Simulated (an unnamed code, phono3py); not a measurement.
# SiC (Moissanite 3C, F-43m): thermal conductivity with phono3py, part 2 of 2

The second- and third-order constants of SiC (Moissanite 3C) come from an earlier supercell run; what does phono3py make of them?

What experiment has found for this phase:
- thermal conductivity 360 W/m/K near room temperature (given in “Combining the AFLOW GIBBS and Elastic Libraries to efficiently and robustly screen thermo-mechanical properties of solids”, 2017, arXiv:1611.05714)

phono3py 4.10.0; DFT LDA, scalar-relativistic, plane waves, PAW; phono3py on the unnamed code's force constants.

So far, κ at 300 K (W/m/K): step 2 (relaxation-time solution) 511; step 15 (q-mesh of the transport sums 19×19×19, solver LBTE) 490; step 16 (solver RTA with coherences (SMM19)) 515; step 17 (delta function Gaussian, sigma 0.1 THz) 503; step 18 (delta function Gaussian, sigma 0.4 THz) 464.

**20. Without the dipole term, third order supercell 3×3×3, supercell 6×6×6**

Dropping the dipole term tests how much its part of the interpolation matters for κ.

phono3py.yaml reads:

```yaml
phono3py:
  version: "4.10.0"
  frequency_unit_conversion_factor: 15.633302
  symmetry_tolerance: 1.00000e-05

physical_unit:
  atomic_mass: "AMU"
  length: "angstrom"

space_group:
  type: "F-43m"
  number: 216
  Hall_symbol: "F -4 2 3"

primitive_matrix:
- [  1.000000000000000,  0.000000000000000,  0.000000000000000 ]
- [  0.000000000000000,  1.000000000000000,  0.000000000000000 ]
- [  0.000000000000000,  0.000000000000000,  1.000000000000000 ]

supercell_matrix:
- [   3,   0,   0 ]
- [   0,   3,   0 ]
- [   0,   0,   3 ]

# [primitive_cell block left out]
unit_cell:
  lattice:
  - [     0.000000000000000,     2.164484127300000,     2.164484127300000 ] # a
  - [     2.164484127300000,     0.000000000000000,     2.164484127300000 ] # b
  - [     2.164484127300000,     2.164484127300000,     0.000000000000000 ] # c
  points:
  - symbol: Si # 1
    coordinates: [  0.000000000000000,  0.000000000000000,  0.000000000000000 ]
    mass: 28.085000
    reduced_to: 1
  - symbol: C # 2
    coordinates: [  0.250000000000000,  0.250000000000000,  0.250000000000000 ]
    mass: 12.011000
    reduced_to: 2

# [supercell block left out]
phonon_supercell_matrix:
- [   6,   0,   0 ]
- [   0,   6,   0 ]
- [   0,   0,   6 ]

# [phonon_primitive_cell block left out]
# [phonon_supercell block left out]
nac:
  born_effective_charge:
  - # 1 (Si)
    - [  2.731206431529793,  0.000000000000000,  0.000000000000000 ]
    - [  0.000000000000000,  2.731206431529793,  0.000000000000000 ]
    - [  0.000000000000000,  0.000000000000000,  2.731206431529794 ]
  - # 2 (C)
    - [ -2.731206431529793,  0.000000000000000,  0.000000000000000 ]
    - [  0.000000000000000, -2.731206431529793,  0.000000000000000 ]
    - [  0.000000000000000,  0.000000000000000, -2.731206431529794 ]
  dielectric_constant:
    - [  6.916828464599606,  0.000000000000000,  0.000000000000000 ]
    - [  0.000000000000000,  6.916828464599606,  0.000000000000000 ]
    - [  0.000000000000000,  0.000000000000000,  6.916828464599606 ]
  unit_conversion_factor: 14.399645
```

Started as:

```bash
> phono3py phono3py.yaml --mesh 25 25 25 --br --isotope --nonac --ts 100 300 600
```

The job ended after 77 s (16 threads of Arm Neoverse V2, shared host; peak memory 0.32 GiB).

This step gave:

```
κ at 300 K            : 529.8 W/m/K
κ xx, yy, zz at 300 K : 529.8, 529.8, 529.8 W/m/K
```

W/m/K. Kappa, by row:

```
T (K)     xx     yy     zz  yz  xz  xy
  100   3619   3619   3619   0   0   0
  300  529.8  529.8  529.8   0   0   0
  600  210.1  210.1  210.1   0   0   0
```

κ at 300 K goes from 511 to 530 W/(m K). Only the interpolation between the solved wavevectors changes, and the fewer these are, the more it matters.

**21. A changed mass, third order supercell 3×3×3, supercell 6×6×6**

Changing one mass at fixed force constants separates the effect of mass from that of bonding.

phono3py.yaml is that of step 20.

Started as:

```bash
> phono3py phono3py.yaml --mesh 25 25 25 --br --mass 28.085 6.005 --ts 100 300 600
```

The job ended after 64 s (16 threads; peak memory 0.32 GiB).

Numbers from this step:

```
κ at 300 K            : 2156 W/m/K
κ xx, yy, zz at 300 K : 2156, 2156, 2156 W/m/K
```

W/m/K. Kappa, by row:

```
T (K)    xx    yy    zz  yz  xz  xy
  100  8616  8616  8616   0   0   0
  300  2156  2156  2156   0   0   0
  600  1032  1032  1032   0   0   0
```

Without isotope scattering in either run, κ at 300 K goes from 586 to 2156 W/(m K).

**22. Mass disorder, third order supercell 3×3×3, supercell 6×6×6**

A typed mass variance takes the place of the natural one on the sites of one element, as a model of more or less disorder.

phono3py.yaml is that of step 21.

Started as:

```bash
> phono3py phono3py.yaml --mesh 25 25 25 --br --isotope --mv 0.0002007 0.1 --ts 100 150 200 300 400 500 600 800
```

Run time: 63 s. Hardware: 16 threads; peak memory 0.32 GiB.

Numbers from this step:

- κ at 300 K: 167.5 W/m/K
- κ xx, yy, zz at 300 K: 167.5, 167.5, 167.5 W/m/K

W/m/K. Kappa, by row:

```
T (K)     xx     yy     zz  yz  xz  xy
  100  346.8  346.8  346.8   0   0   0
  150  275.7  275.7  275.7   0   0   0
  200  228.6  228.6  228.6   0   0   0
  300  167.5  167.5  167.5   0   0   0
  400  133.8  133.8  133.8   0   0   0
  500    113    113    113   0   0   0
  600  98.58  98.58  98.58   0   0   0
  800  79.72  79.72  79.72   0   0   0
```

κ at 300 K goes from 511 in the base run to 168 W/(m K).

**23. An input with a fault, third order supercell 3×3×3, supercell 6×6×6**

This input was changed on purpose, to see how the program answers.

phono3py.yaml is that of step 22.

Started as:

```bash
> phono3py phono3py.yaml --mesh 13 13 13 --br --freq-scale 0.5 --ts 300
```

Elapsed: 2.8 s, on 16 threads; peak memory 0.32 GiB; 18 s of CPU time.

The run finished. A setting was moved off its sound value on purpose, so it serves as a test and not as the result.

The fault put into the input: force constants scaled so that frequencies halve, the dipole term apart, with which κ at 300 K comes out at 48.7 W/(m K).

**24. Outcome**

| Quantity | Value |
| --- | --- |
| κ at 300 K, RTA, natural isotopes, mesh 25×25×25 | 511 W/m/K |
| κ at 300 K, RTA, pure, mesh 25×25×25 | 586 W/m/K |
| κ at 300 K, LBTE, mesh 19×19×19 | 490 W/m/K |
| κ at 300 K, with coherences, mesh 25×25×25 | 515 W/m/K |
| κ at 300 K, no dipole term, mesh 25×25×25 | 530 W/m/K |

In words: On these constants κ of SiC (Moissanite 3C) at 300 K is 511 W/(m K) in the base run, by relaxation time; smearing and coherences move that between 464 and 515. The full solution gives 490 W/(m K) (phono3py, mesh 19×19×19). On the same constants and mesh the unnamed code's figure, which includes its coherence part, and phono3py's, which doesn't, differ by up to 1.7 %; with phono3py's own coherence part added, which is defined differently, the largest difference is 0.80 %. The last step of the mesh series (29 to 37) moves κ at 300 K by +2.4 %, while the coarsest mesh gives 54 % of the densest value. Normal processes make 51 % of the three-phonon scattering at 300 K, weighting modes by their heat capacity. A boundary length of 0.3 µm leaves 37 % of κ at 300 K. A boundary length of 1 µm leaves 56 % of κ at 300 K. Scaling the mass of C by 0.5 at fixed force constants, a model exercise, multiplies the isotope-free κ by 3.68. A mass variance of 0.1 on the C sites leaves 33 % of the base value. A measured thermal conductivity near room temperature is 360 W/m/K (arXiv:1611.05714); the calculated 490 W/m/K differs by +36 %. Four-phonon, defect and boundary scattering, which are left out, would lower the calculated value; thermal expansion is left out too.

[Logs are printed without paths, hosts, clocks, repeated set-up lines and the standing remarks that a program may print on its own settings, such as how far it seeks lower states.]

[Hosts, paths, dates, database ids (printed as entryN), source tags and the programs' standing remarks are cut or masked in the printed files.]

[A step with changed settings may run another functional than the one named; its input shows which.]

[Pressures of single members of a volume series are the stress at the run's cutoff; with an incomplete basis they can lie off −dE/dV of the same runs, and they are not shown converged.]
